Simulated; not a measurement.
# Collinear magnetic orders of EuMn2Ge2

Aim: find out whether EuMn2Ge2 carries moments, and which collinear order costs least.

Program: an electronic-structure code. Level of theory: LDA with U = 6 eV on Eu f; plane-wave spin-polarised DFT, collinear, default PAW files, self-consistent single point. Results are calculated unless marked as measured.

**1. The structure**

The structure is tetragonal, space group I4/mmm (No. 139). Conventional cell: a = 3.919 Å, b = 3.919 Å, c = 10.153 Å, α = 90.00°, β = 90.00°, γ = 90.00°. Nearest to Eu lie 8 Ge at 3.05 Å and 8 Mn at 3.21 Å. Nearest to Mn lie 4 Ge at 2.33 Å and 4 Mn at 2.77 Å and 4 Eu at 3.21 Å. Nearest to Ge lie 4 Mn at 2.33 Å and 1 Ge at 2.54 Å and 4 Eu at 3.05 Å. Farther neighbours are not listed.

**2. Order 1, typed as ferro +++**

The first start has every moment pointing the same way.

Contents of input.yaml:

```yaml
crystal:
  lattice:
    - [-1.959664, 1.959664, 5.076672]
    - [1.959664, -1.959664, 5.076672]
    - [1.959664, 1.959664, -5.076672]
  atoms:
    - { symbol: Eu, position: [0.0, 0.0, 0.0], spin: 7.0 }
    - { symbol: Mn, position: [0.75, 0.25, 0.5], spin: 3.5 }
    - { symbol: Mn, position: [0.25, 0.75, 0.5], spin: 3.5 }
    - { symbol: Ge, position: [0.37502, 0.37502, 0.0] }
    - { symbol: Ge, position: [0.62498, 0.62498, 0.0] }
magnetization:
  spin_polarized: true
kpoints:
  mp_grid: { grid: [16, 16, 16] }
hamiltonian:
  xc: lda
  hubbard:
    sites: [{ species: Eu, l: f, u_eff: 6.0 }]
    projectors: ortho-atomic
scf:
  occupations: { method: fermi_dirac, width: 0.05 }
  lower_state_search: "off"
checkpoint:
  write: ground.run
  compress: false
  write_wavefunctions: false
  write_every: 100000
```

Started as:

```console
dft run input.yaml --threads 4 --pin off --max-ram 8192MiB --backend cpu --events-out ev --progress --plain --runs-dir out
```

Numbers of over 12 decimals in the logs are rounded to 6 here.

What it wrote:

```text
basis.fft_grid_basis auto: the FFT boxes are laid along the combinations [[1, 0, 1], [0, 1, 1], [0, 0, 1]] of the cell's own vectors, 3.919, 3.919 and 5.784 Å long. The dense box has 27×27×40 points. Along the cell's own vectors, as sized, it would have 40×40×40, 2.19 times as many. Of the 16 symmetry operations that the crystal satisfies within crystal.symmetry.tolerance (time reversal apart; of a slab, those that k [...]
Engine: dft, aarch64-unknown-linux-gnu
Pseudopotentials: kind: paw
Pseudopotential: Eu, paw, valence charge 17, recommended cutoff 420 eV (normal), Eu.paw
Pseudopotential: Mn, paw, valence charge 15, recommended cutoff 420 eV (normal), Mn.paw
Pseudopotential: Ge, paw, valence charge 14, recommended cutoff 420 eV (normal), Ge.paw
Functional definition: SPW92
  exchange = slater_x
  correlation = pw_c
Crystal: 5 atoms, lattice volume = 77.983 Å³
Basis set: ecut = 420 eV, 1549 PW (Γ), FFT grids on a1+a3, a2+a3, a3
Bands: 54, of which v1, the nominal top of the filled ones, is band 38 counted from 1 (37 counted from 0)
Symmetry: 16 space group operations
Space group: I4/mmm (ITA 139), of the structure as read, at distance tolerance 4.3e-5 Å
Magnetic group: BNS 139.531 (UNI 1191), of the structure as read, at distance tolerance 4.3e-5 Å
k-points: 349 of 4096
Non-local potential: Eu, projectors of the file, l = 0: 3, l = 1: 2, l = 2: 2, l = 3: 3
Non-local potential: Mn, projectors of the file, l = 0: 3, l = 1: 2, l = 2: 3, l = 3: 1
Non-local potential: Ge, projectors of the file, l = 0: 2, l = 1: 2, l = 2: 3, l = 3: 1
PAW form: soft (Blöchl's): semilocal exchange-correlation on the pseudo side does not see the compensation charge
PAW frozen core: Eu, regenerated for the run's functional, and the local potential with it (the file was generated under x = pbe(κ = 0.804, μ = 0.219515), c = pbe(β = 0.066725))
PAW frozen core: Mn, regenerated for the run's functional, and the local potential with it (the file was generated under x = pbe(κ = 0.804, μ = 0.219515), c = pbe(β = 0.066725))
PAW frozen core: Ge, regenerated for the run's functional, and the local potential with it (the file was generated under x = pbe(κ = 0.804, μ = 0.219515), c = pbe(β = 0.066725))
PAW one-centre angular grid: Eu, 590 points (default); XC on 64 Gauss nodes
PAW one-centre angular grid: Mn, 590 points (default); XC on 64 Gauss nodes
PAW one-centre angular grid: Ge, 590 points (default); XC on 64 Gauss nodes
Initial density: superposition of atomic densities (chi_scale 0.1, normalization cell)
Starting moments: Σ|m| = 14 μB on 3 of 5 sites
Initial wavefunctions: pseudopotential atomic-orbital guess
Functional: x = slater, c = lda
SCF iter   1: F=—  HF=-24678.291239 eV  |F-HF|=—  |Δ(HF+E_count)|=         —  Δρ=2.34e-1 (↑2.34e-1 ↓1.87e-1)  dr2=3.22e0  dr2_m=3.14e1  M=11.702 μB ∫|m|=12.115 μB  β_m=0.30  ethr=3.10e-3  ⟨swp⟩=5.8  Hψ=135687  notcnv=0  defer=38
preconditioner: auto → Kerker (q_TF=auto, 2.711 Å⁻¹)  [metal: Δε(μ)=0.002 eV  Ē_g=16.562 eV  σ=0.050 eV  W_gap=0.01  n_scr=32 (ndim 8)  ℏωp=31.7 eV  f_vac=0.000  D(μ)=3.45/eV (n_scr^D=32)]
spin=Collinear: Kerker preconditioning applied to the charge; magnetization (m = ρ↑ − ρ↓) channel mixes plain (no charge-response kernel on spin).
SCF iter   2: F=—  HF=-24679.428781 eV  |F-HF|=—  |Δ(HF+E_count)|=    1.14e0  Δρ=1.59e-1 (↑1.59e-1 ↓1.34e-1)  dr2=1.54e0  dr2_m=1.51e1  M=11.364 μB ∫|m|=11.790 μB  β_m=0.30  ethr=3.10e-3  ⟨swp⟩=2.8  Hψ=67148  notcnv=0  defer=3017
SCF iter   3: F=—  HF=-24679.948440 eV  |F-HF|=—  |Δ(HF+E_count)|=   5.20e-1  Δρ=9.99e-2 (↑9.13e-2 ↓9.99e-2)  dr2=5.13e-1  dr2_m=6.50e0  M=11.101 μB ∫|m|=11.523 μB  β_m=0.30  ethr=2.05e-3  ⟨swp⟩=3.4  Hψ=82899  notcnv=0  defer=3629
SCF iter   4: F=—  HF=-24680.487856 eV  |F-HF|=—  |Δ(HF+E_count)|=   5.39e-1  Δρ=9.59e-2 (↑9.59e-2 ↓6.71e-2)  dr2=6.28e-1  dr2_m=4.73e0  M=11.214 μB ∫|m|=11.630 μB  β_m=0.30  ethr=6.85e-4  ⟨swp⟩=4.1  Hψ=89374  notcnv=0  defer=3239
SCF iter   5: F=—  HF=-24680.521262 eV  |F-HF|=—  |Δ(HF+E_count)|=   3.34e-2  Δρ=6.17e-2 (↑6.17e-2 ↓4.97e-2)  dr2=1.31e-1  dr2_m=2.21e0  M=11.056 μB ∫|m|=11.472 μB  β_m=0.30  ethr=6.85e-4  ⟨swp⟩=3.2  Hψ=74857  notcnv=0  defer=3554
SCF iter   6: F=—  HF=-24680.566469 eV  |F-HF|=—  |Δ(HF+E_count)|=   4.52e-2  Δρ=3.80e-2 (↑3.44e-2 ↓3.80e-2)  dr2=1.72e-2  dr2_m=9.35e-1  M=10.874 μB ∫|m|=11.287 μB  β_m=0.30  ethr=1.74e-4  ⟨swp⟩=3.7  Hψ=73049  notcnv=0  defer=3644
SCF iter   7: F=—  HF=-24680.620970 eV  |F-HF|=—  |Δ(HF+E_count)|=   5.45e-2  Δρ=2.78e-2 (↑2.70e-2 ↓2.78e-2)  dr2=2.44e-3  dr2_m=5.36e-1  M=10.800 μB ∫|m|=11.205 μB  β_m=0.30  ethr=2.29e-5  ⟨swp⟩=2.6  Hψ=79215  notcnv=0  defer=3646
SCF iter   8: F=—  HF=-24680.652340 eV  |F-HF|=—  |Δ(HF+E_count)|=   3.14e-2  Δρ=2.13e-2 (↑2.13e-2 ↓2.09e-2)  dr2=1.00e-3  dr2_m=3.18e-1  M=10.729 μB ∫|m|=11.130 μB  β_m=0.30  ethr=3.26e-6  ⟨swp⟩=2.1  Hψ=62057  notcnv=0  defer=3645
SCF iter   9: F=—  HF=-24680.672697 eV  |F-HF|=—  |Δ(HF+E_count)|=   2.04e-2  Δρ=1.60e-2 (↑1.56e-2 ↓1.60e-2)  dr2=7.86e-4  dr2_m=1.78e-1  M=10.672 μB ∫|m|=11.066 μB  β_m=0.30  ethr=1.34e-6  ⟨swp⟩=2.3  Hψ=67530  notcnv=0  defer=3643
SCF iter  10: F=—  HF=-24680.684893 eV  |F-HF|=—  |Δ(HF+E_count)|=   1.22e-2  Δρ=1.32e-2 (↑1.32e-2 ↓1.25e-2)  dr2=1.34e-3  dr2_m=1.18e-1  M=10.624 μB ∫|m|=11.014 μB  β_m=0.30  ethr=1.05e-6  ⟨swp⟩=2.2  Hψ=63618  notcnv=0  defer=3638
[...]
spin-set hold released at iteration 10 (site moments contracting): the magnetisation degrees of freedom join the quasi-Newton model from the next iteration; the mixer history was flushed
SCF iter  11: F=—  HF=-24680.692909 eV  |F-HF|=—  |Δ(HF+E_count)|=   8.02e-3  Δρ=1.01e-2 (↑1.01e-2 ↓9.91e-3)  dr2=7.62e-4  dr2_m=7.16e-2  M=10.578 μB ∫|m|=10.963 μB  β_m=0.65  ethr=1.05e-6  ⟨swp⟩=2.1  Hψ=60007  notcnv=0  defer=3638
SCF iter  12: F=—  HF=-24680.709135 eV  |F-HF|=—  |Δ(HF+E_count)|=   1.62e-2  Δρ=2.99e-3 (↑2.99e-3 ↓2.21e-3)  dr2=1.55e-3  dr2_m=4.48e-3  M=10.429 μB ∫|m|=10.788 μB  β_m=0.78  ethr=1.02e-6  ⟨swp⟩=2.8  Hψ=78070  notcnv=0  defer=3635
SCF iter  13: F=—  HF=-24680.712902 eV  |F-HF|=—  |Δ(HF+E_count)|=   3.77e-3  Δρ=4.09e-3 (↑4.09e-3 ↓2.18e-3)  dr2=1.76e-2  dr2_m=4.02e-3  M=10.352 μB ∫|m|=10.698 μB  β_m=0.64  ethr=1.02e-6  ⟨swp⟩=3.0  Hψ=81829  notcnv=0  defer=3655  recentre
SCF iter  14: F=—  HF=-24680.710329 eV  |F-HF|=—  |Δ(HF+E_count)|=   2.57e-3  Δρ=1.17e-3 (↑1.17e-3 ↓5.07e-4)  dr2=1.78e-3  dr2_m=1.12e-4  M=10.363 μB ∫|m|=10.703 μB  β_m=0.49  ethr=1.02e-6  ⟨swp⟩=2.8  Hψ=73039  notcnv=0  defer=3653
SCF iter  15: F=—  HF=-24680.710128 eV  |F-HF|=—  |Δ(HF+E_count)|=   2.01e-4  Δρ=1.58e-4 (↑1.58e-4 ↓1.55e-4)  dr2=3.63e-5  dr2_m=1.04e-5  M=10.357 μB ∫|m|=10.696 μB  β_m=0.46  ethr=1.02e-6  ⟨swp⟩=2.0  Hψ=60722  notcnv=0  defer=3650
SCF iter  16: F=—  HF=-24680.710139 eV  |F-HF|=—  |Δ(HF+E_count)|=   1.04e-5  Δρ=7.67e-5 (↑7.67e-5 ↓6.03e-5)  dr2=5.28e-6  dr2_m=2.40e-6  M=10.356 μB ∫|m|=10.694 μB  β_m=0.73  ethr=4.85e-8  ⟨swp⟩=2.3  Hψ=46095  notcnv=0  defer=3651
SCF iter  17: F=—  HF=-24680.710142 eV  |F-HF|=—  |Δ(HF+E_count)|=   3.75e-6  Δρ=2.91e-5 (↑2.39e-5 ↓2.91e-5)  dr2=2.31e-6  dr2_m=2.42e-8  M=10.356 μB ∫|m|=10.694 μB  β_m=0.76  ethr=7.04e-9  ⟨swp⟩=2.2  Hψ=58303  notcnv=0  defer=3651
iter 18 met the thresholds in force, and the SCF goes on: an eigenvalue changes by 1.07 meV, over its tolerance of 0.50 meV (output.eigenvalues, Limitations)
SCF iter  18: F=-24680.710142 eV  HF=-24680.710142 eV  |F-HF|=7.88e-8  |Δ(HF+E_count)|=   3.46e-7  Δρ=5.52e-6 (↑5.52e-6 ↓4.90e-6)  dr2=5.06e-8  dr2_m=8.47e-9  M=10.356 μB ∫|m|=10.694 μB  β_m=0.69  ethr=1.33e-10  ⟨swp⟩=10.2  Hψ=172373  notcnv=0
SCF iter  19: F=-24680.710142 eV  HF=-24680.710142 eV  |F-HF|=1.45e-8  |Δ(HF+E_count)|=   1.49e-8  Δρ=3.68e-6 (↑3.68e-6 ↓2.37e-6)  dr2=2.98e-8  dr2_m=2.47e-9  M=10.356 μB ∫|m|=10.694 μB  ethr=6.75e-11  ⟨swp⟩=1.6  Hψ=98704  notcnv=0
SCF 1 converged in 19 iterations: F = -24680.710142 eV  dr2 = 2.98e-8
  greatest PAW one-centre occupation: 1.001 electrons in one spin orbital (limit 2), on the Mn atom at site 2 (counted from 0), in its partial waves of l = 1
SCF converged after 19 iterations
an eigenvalue changed by more than its tolerance at an iteration that met the thresholds in force, so the SCF went on 1 time: the last check found none over its tolerance
Magnetization: 10.3561 μB (42.6780 up, 32.3220 down)
Absolute magnetization: 10.6933 μB (∫|ρ↑−ρ↓|, with the PAW one-centre terms)
Spin contamination: 0.0889 ħ² per cell (⟨S²⟩ above its minimum at these occupations)
Per-site moments (μB) at R_I (Å): [(6.785800, 1.257336), (1.644586, 0.963131), (1.644586, 0.963131), (-0.055852, 0.963131), (-0.055852, 0.963131)]
Free energy (F): -24680.710142 eV
Harris-Foulkes:  -24680.710142 eV  (|F-HF|=1.45e-8)
Internal energy: -24680.683194 eV  (E = F + TS)
E sigma→0 (E₀):  -24680.696668 eV
Entropy (-TS):   -0.026948 eV (-5.390 meV/atom)
Fermi energy:    15.480322 eV
--- Per-component energies (eV) ---
  E_band       = -462.458234
  E_kinetic    = 1209.173691
  E_local      = -9609.738588  (includes V_loc(G=0)·N_el)
  E_nonlocal   = 1815.884752
  E_hartree    = 4119.953719
  E_xc         = -562.318677
  E_vxc        = -636.840376  (∫ρ·V_xc dr)
  E_hubbard    = 0.415587  (on-site DFT+U / exact-exchange correction)
  E_vhub       = -19.845285  (the Hubbard potential's part of the band-sum identity)
  E_paw        = -12557.531991  (= ΣΔE_a)
  E_vpaw       = -1461.000448  (= ΣTr[D̂ρ^β])
  E_aug_tail   = 0.000590  (compensation charges beyond the density's cutoff)
  E_ewald      = -9102.241724
  E_core_change = 5.719447  (= ΣΔE_core)
  E_smearing   = -0.026948  (= −TS)
  E_closure    = -0.000000  (closes the sum)
  Σ components = -24680.710142   (vs F -24680.710142, Δ=0.00e0)
Occupation matrices written to <dir>
```

Wall time 1.8 min (4 threads of Arm Neoverse V1, shared host); peak memory 2.3 GiB; 6.9 min of CPU time.

Reading the cycles: dr2 is the Hartree energy of the density residual (eV), the measure of convergence; HF is the Harris–Foulkes estimate of the energy, which meets the free energy F at convergence.

Site moment by atom:

```csv
atom,site moment (μB)
Eu1,6.79
Mn2,1.64
Mn3,1.64
Ge4,-0.06
Ge5,-0.06
```

The run ends ferromagnetic, with moments up to 6.79 μB.

**3. Start 2: ferri ++−**

Opposed moments come next; the k mesh has the same density, so that energies compare.

input.yaml: that of step 2 with these lines changed.

```diff
@@ -8,3 +8,3 @@
     - { symbol: Mn, position: [0.75, 0.25, 0.5], spin: 3.5 }
-    - { symbol: Mn, position: [0.25, 0.75, 0.5], spin: 3.5 }
+    - { symbol: Mn, position: [0.25, 0.75, 0.5], spin: -3.5 }
     - { symbol: Ge, position: [0.37502, 0.37502, 0.0] }
@@ -28 +28,6 @@
   write_every: 100000
+output:
+  write_density: true
+  write_potential: true
+  elf: true
+  volumetric_format: npy
```

What it wrote:

```text
[...]
Crystal: 5 atoms, lattice volume = 77.983 Å³
Basis set: ecut = 420 eV, 1549 PW (Γ)
Bands: 54, of which v1, the nominal top of the filled ones, is band 38 counted from 1 (37 counted from 0)
Symmetry: 8 space group operations
[...]
k-points: 349 of 4096 (time reversal used)
[...]
Starting moments: Σ|m| = 14 μB on 3 of 5 sites
[...]
SCF iter   1: F=—  HF=-24678.745273 eV  |F-HF|=—  |Δ(HF+E_count)|=         —  Δρ=2.31e-1 (↑2.31e-1 ↓1.82e-1)  dr2=3.05e0  dr2_m=3.01e1  M=7.161 μB ∫|m|=12.669 μB  β_m=0.30  ethr=3.10e-3  ⟨swp⟩=5.7  Hψ=134236  notcnv=0  defer=157
[...]
SCF iter  28: F=-24680.697298 eV  HF=-24680.697298 eV  |F-HF|=1.72e-9  |Δ(HF+E_count)|=   8.14e-8  Δρ=1.53e-6 (↑1.53e-6 ↓3.22e-7)  dr2=1.99e-9  dr2_m=4.02e-10  M=6.795 μB ∫|m|=11.508 μB  ethr=6.96e-11  ⟨swp⟩=1.6  Hψ=103593  notcnv=0
SCF 1 converged in 28 iterations: F = -24680.697298 eV  dr2 = 1.99e-9
[...]
SCF converged after 28 iterations
[...]
Magnetization: 6.7946 μB (40.8973 up, 34.1027 down)
Absolute magnetization: 11.5123 μB (∫|ρ↑−ρ↓|, with the PAW one-centre terms)
[...]
Per-site moments (μB) at R_I (Å): [(6.822226, 1.257336), (1.839229, 0.963131), (-2.094622, 0.963131), (-0.00519004, 0.963131), (-0.00519004, 0.963131)]
Free energy (F): -24680.697298 eV
[...]
Internal energy: -24680.662813 eV  (E = F + TS)
E sigma→0 (E₀):  -24680.680056 eV
Entropy (-TS):   -0.034485 eV (-6.897 meV/atom)
Fermi energy:    15.654445 eV
[...]
--- Band table (eV; the first three rows and the last of 698) ---
  k-point 0 ↑: bands = [... 34 lower, 14.2785, 14.3102, 14.5027, 14.5027, 14.7423, 15.6844, 15.7355, 15.7355, ... 12 higher]
  k-point 1 ↑: bands = [... 34 lower, 14.2830, 14.4162, 14.4607, 14.5848, 14.7606, 15.5257, 15.6557, 15.8718, ... 12 higher]
  k-point 2 ↑: bands = [... 34 lower, 14.2827, 14.3826, 14.4024, 14.7820, 14.8272, 15.3320, 15.5367, 16.0067, ... 12 higher]
  k-point 348 ↓: bands = [... 34 lower, 16.2257, 16.3265, 16.8945, 17.8535, 19.3213, 20.1709, 20.1709, 20.7242, ... 12 higher]
Occupation matrices written to <dir>
```

It took 5.5 min on 4 threads; peak memory 2.5 GiB; 21 min of CPU time.

Site moment by atom:

```csv
atom,site moment (μB)
Eu1,6.82
Mn2,1.84
Mn3,-2.09
Ge4,-0.01
Ge5,-0.01
```

The run ends ferrimagnetic, with moments up to 6.82 μB, 2.57 meV an atom above the first run in free energy.

Spin density in the ac plane of the conventional cell at fractional y = 0.000, with atoms of Eu and Mn and Ge within 0.2 Å of it.

Ten even steps from '_' (-4 e/Å³) to '@' (14 e/Å³), each cell a mean:
```
##==::::::::::::::::::::--**
::::::::::::::::::::::::::::
::::::::::::::::::::::::::::
::::::::::::::::::::::::::::
::::::::::::::::::::::::::::
::::::::::::------::::::::::
::::::::::::----::::::::::::
::::::::::::::::::::::::::::
::::::::::::::::::::::::::::
::::::::::::::::::::::::::::
::::::::::::::::::::::::::::
::::::::::::::::::::::::::::
::::::::::::::::::::::::::::
::::::::::::::::::::::::::::
::::::::::::::::::::::::::::
::::::::::::::::::::::::::::
::::::::............::::::::
::::::::....______....::::::
::::::::....____......::::::
::::::::::..........::::::::
::::::::::::::::::::::::::::
::::::::::::::::::::::::::::
----::::::::::::::::::::::--
@@**--::::::::::::::::::==%%
```
Columns run along a (3.9 Å), rows up along c (10.2 Å), edges of the conventional cell, whose origin can differ from the input's. Atoms in or near the plane, at fractional coordinates: Eu at (0.00, 0.00), Mn at (0.50, 0.75), Mn at (0.50, 0.25), Ge at (0.00, 0.38), Ge at (0.00, 0.62).

Valence density in the ac plane of the conventional cell at fractional y = 0.000, with atoms of Eu and Mn and Ge within 0.2 Å of it. It is the smooth field of the valence electrons, not physical close to the nuclei.

Ten steps, logarithmic in the rise over the least value, from '0' (0 e/Å³) to '9' (38 e/Å³), each cell a mean:
```
76421000001356
44210000000234
11000000000001
00000111100000
00001356521000
00013688751000
11112578641111
54211234321124
97411100011259
86310000001247
32100000000112
11000000000011
11100000000011
53210000000124
97411000001259
86311111111247
32112356531122
11113688752111
00002578641000
00001234310000
00000000000000
22100000000112
55320000001245
76531000001357
```
Columns run along a (3.9 Å), rows up along c (10.2 Å), edges of the conventional cell, whose origin can differ from the input's. Atoms in or near the plane, at fractional coordinates: Eu at (0.00, 0.00), Mn at (0.50, 0.75), Mn at (0.50, 0.25), Ge at (0.00, 0.38), Ge at (0.00, 0.62).

ELF in the ac plane of the conventional cell at fractional y = 0.000, with atoms of Eu and Mn and Ge within 0.2 Å of it. It is the smooth field of the valence electrons, not physical close to the nuclei.

Ten even steps from '0' (0.04) to '9' (0.84), each cell a mean:
```
47872000004885
88631122101578
33111222211123
01111122211110
22211356521122
44312699841234
44422589742344
12443244334432
00355422345410
01356533455420
33454321245543
66543100124556
55553211124555
12455432355432
00256533456410
01354322235420
33442356533443
44322699841344
33212589741233
11211234321121
11111222211111
65311123211245
78851011102688
16972000014883
```
Columns run along a (3.9 Å), rows up along c (10.2 Å), edges of the conventional cell, whose origin can differ from the input's. Atoms in or near the plane, at fractional coordinates: Eu at (0.00, 0.00), Mn at (0.50, 0.75), Mn at (0.50, 0.25), Ge at (0.00, 0.38), Ge at (0.00, 0.62).

**4. Order 3, typed as antiferro q=(0,1/2,0) +−+−−+**

Wavevectors q are in fractions of the reciprocal vectors of the first cell as typed.

The cell is doubled to 10 atoms to hold this order.

input.yaml, the sections that differ from step 3:

```yaml
crystal:
  lattice:
    - [-1.959664, 1.959664, 5.076672]
    - [3.919328, -3.919328, 10.153344]
    - [1.959664, 1.959664, -5.076672]
  atoms:
    - { symbol: Eu, position: [0.0, 0.0, 0.0], spin: 7.0 }
    - { symbol: Eu, position: [0.0, 0.5, 0.0], spin: -7.0 }
    - { symbol: Mn, position: [0.75, 0.125, 0.5], spin: 3.5 }
    - { symbol: Mn, position: [0.75, 0.625, 0.5], spin: -3.5 }
    - { symbol: Mn, position: [0.25, 0.375, 0.5], spin: -3.5 }
    - { symbol: Mn, position: [0.25, 0.875, 0.5], spin: 3.5 }
    - { symbol: Ge, position: [0.37502, 0.18751, 0.0] }
    - { symbol: Ge, position: [0.37502, 0.68751, 0.0] }
    - { symbol: Ge, position: [0.62498, 0.31249, 0.0] }
    - { symbol: Ge, position: [0.62498, 0.81249, 0.0] }
kpoints:
  mp_grid: { grid: [16, 8, 16] }
# magnetization, hamiltonian, scf, checkpoint: as in step 3
# output: removed
```

What it wrote:

```text
basis.fft_grid_basis auto: the FFT boxes are laid along the combinations [[1, 0, 1], [0, 1, 2], [0, 0, 1]] of the cell's own vectors, 3.919, 7.839 and 5.784 Å long. The dense box has 27×54×40 points. Along the cell's own vectors, as sized, it would have 40×80×40, 2.19 times as many. Of the 4 symmetry operations that the crystal satisfies within crystal.symmetry.tolerance (time reversal apart; of a slab, those that ke [...]
Engine: dft, aarch64-unknown-linux-gnu
Pseudopotentials: kind: paw
[...]
with nothing else changed it takes a maximum of at least 8.73 GiB, with nothing to spare, and 9.60 GiB leaves up to a tenth: --max-ram 9.60GiB where that set the maximum, else more of the term that did, and with no share typed, where 9.60 GiB is over 0.88 of the host's memory or its container's limit, a share of 0.88 or more that holds the maximum too (--max-ram-frac F), where one does; The budget is ten elevenths of [...]
```

Wall time 16 s (4 threads); peak memory 3.2 GiB.

The input was rejected at the start.

The program's message: “Error: memory limit exceeded: the `cold-start seed` phase needs 8.72 GiB against the run's memory maximum of 8.00 GiB; largest carriers: wavefunctions 5.39 GiB, hubbard atomic tables 2.77 GiB, unmodel …”

The program's reason: memory limit exceeded: the `cold-start seed` phase needs 8.72 GiB against the run's memory maximum of 8.00 GiB.

(Continued in part 2 of 2.)

[Logs and program files are shortened in this print: banners, set-up blocks, solver, clock and traceback lines can be left out without a mark of their own.]

[Logs are printed without paths, hosts, clocks, repeated set-up lines and the standing remarks that a program may print on its own settings, such as how far it seeks lower states.]

[Hosts, paths, dates, database ids (printed as entryN), source tags and the programs' standing remarks are cut or masked in the printed files.]

[Where a cell is said to come from a database of computed structures, the database is the Materials Project.]
